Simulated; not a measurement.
# LuPd3: which shell does photoemission see at 21.2 and 1486.7 eV? (LDA)

The valence band of LuPd3 mixes several shells. Work out by hand which one leads the spectrum's area at each photon energy.

Filled states come from the projected DOS of the program (LDA, plane waves); cross sections σ and asymmetry parameters β are those of free atoms in a Dirac–Hartree–Slater calculation. A shell's area is states × σ × angular factor, which is 1 + β·P₂(cos θ) for linear light, with θ = 30° from the polarisation and P₂ = 0.625.

**At 21.2 eV** (states counted from 11.2 eV below the zero; other shells add 0.21 to the products' sum of 88.9):

| shell | filled states a cell | cross section (Mb an electron) | β | angular factor | product | share by hand (%) | share in the simulated spectrum (%) |
| --- | --- | --- | --- | --- | --- | --- | --- |
| Lu 5p | 0.00 | 0 | 0.00 | 1.00 | 0 | 0 | 0 |
| Lu 5d | 2.58 | 3.36 | 0.54 | 1.34 | 11.6 | 13 | 13 |
| Lu 4f | 13.99 | 0.0916 | 0.83 | 1.52 | 1.95 | 2 | 2 |
| Pd 4d | 28.11 | 2.72 | -0.03 | 0.98 | 75.1 | 85 | 85 |

**At 1486.7 eV** (states counted from 27.4 eV below the zero; other shells add 0.0007 to the products' sum of 0.261):

| shell | filled states a cell | cross section (Mb an electron) | β | angular factor | product | share by hand (%) | share in the simulated spectrum (%) |
| --- | --- | --- | --- | --- | --- | --- | --- |
| Lu 5p | 5.93 | 0.00215 | 1.66 | 2.04 | 0.026 | 10 | 10 |
| Lu 5d | 2.59 | 0.000751 | 1.35 | 1.84 | 0.00358 | 1 | 1 |
| Lu 4f | 13.99 | 0.00633 | 1.06 | 1.66 | 0.147 | 56 | 57 |
| Pd 4d | 28.16 | 0.00165 | 1.27 | 1.80 | 0.0832 | 32 | 32 |

Pd 4d leads at 21.2 eV and Lu 4f at 1486.7 eV. Between the two energies σ of Pd 4d changes by a factor 6.1e-4 and that of Lu 4f by 0.069, so their ratio moves 114-fold in favour of the second. The simulated spectrum uses the same rule on the energy-resolved DOS, so the two share columns agree within a few points.

Only crystals where the two columns agree within 4 points and the lead is clear are worked in this form. Free-atom cross sections ignore the solid's final states, no escape depth or background enters, and the count of states a shell hangs on the projection.

Cost of the run (SCF, states at listed k-points, bands and DOS, LDA, LuPd3, 4 atoms, k-mesh 8×8×8, cutoff 420 eV, dense mesh 12×12×12): 2.7 s of wall time on 4 threads of AMD EPYC 9R45 (Zen 5), shared host.
